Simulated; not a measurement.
# BaTe: gap against volume, fitted and tested on a withheld row

The database entry behind the starting cell differs from later determinations by our own check (about 2.5 % short), so it need not match the best structure at ambient conditions.

System: BaTe, 1 Ba and 1 Te in the cell, space group Fm-3m. From the study “BaTe: band edges against volume”.

Method: DFT PBE, scalar-relativistic, plane waves, PAW. Settings shared by all rows: cutoff 420 eV, 8×8×8 k-mesh, Gaussian occupations, smearing width 0.01 eV. A parabola through the 4 points from -1.5 to 2.0 GPa with the conduction minimum at X gives a gap of 1.66 eV and a slope of -65 meV/GPa at zero pressure. Semilocal functionals usually give gaps that are too small, and light masses that are too light along with them. Spin–orbit coupling is left out, which can shift and split bands of the heavier elements.

Each row is one run; the cell is scaled evenly and the fractional positions agree within 0.0002.

The table, with one value held back (times on 4 threads of Intel Xeon Platinum 8488C (Sapphire Rapids), shared host):

| volume (Å³/atom) | gap (eV) | time |
| --- | --- | --- |
| 37.461 | 1.2809 | 3.2 s |
| 39.664 | 1.4291 | 3.7 s |
| 41.427 | ? | 4.1 s |
| 42.749 | 1.5959 | 3.7 s |
| 45.394 | 1.7079 | 3.1 s |
| 46.716 | 1.7548 | 4.7 s |

Q: What gap should the row at volume = 41.427 Å³/atom hold? Fit a suitable law to the other rows.

**Law.** While the same band edges bound the gap, it moves smoothly with the deformation; a parabola in u = ln(V/42.749) holds the slope and its change. In symbols, E_g = c0 + c1 u + c2 u², with gap in eV.

**Fit.** Least squares on 5 rows gives c0 = 1.596, c1 = 2.0283 and c2 = -2.70623.

| volume (Å³/atom) | u | computed | fit | computed − fit |
| --- | --- | --- | --- | --- |
| 37.461 | -0.13205 | 1.2809 | 1.28099 | -0.00009 |
| 39.664 | -0.074902 | 1.4291 | 1.42889 | 0.00021 |
| 42.749 | 0 | 1.5959 | 1.59600 | -0.00010 |
| 45.394 | 0.060034 | 1.7079 | 1.70801 | -0.00011 |
| 46.716 | 0.088741 | 1.7548 | 1.75468 | 0.00012 |

The slope at u = 0 is 2.03 eV per unit of ln V, the volume deformation potential of the gap.

**Prediction.** At volume = 41.427 Å³/atom, u = -0.031413, so the law predicts 1.52961 eV. The computed value is 1.5297 eV, 0.00009 above the prediction (under 0.1 % of it). The row lies between fitted rows, so this is an interpolation. The miss is smaller than the rms residual of the fit, 0.00013.

[Hosts, paths, dates, database ids (printed as entryN), source tags and the programs' standing remarks are cut or masked in the printed files.]
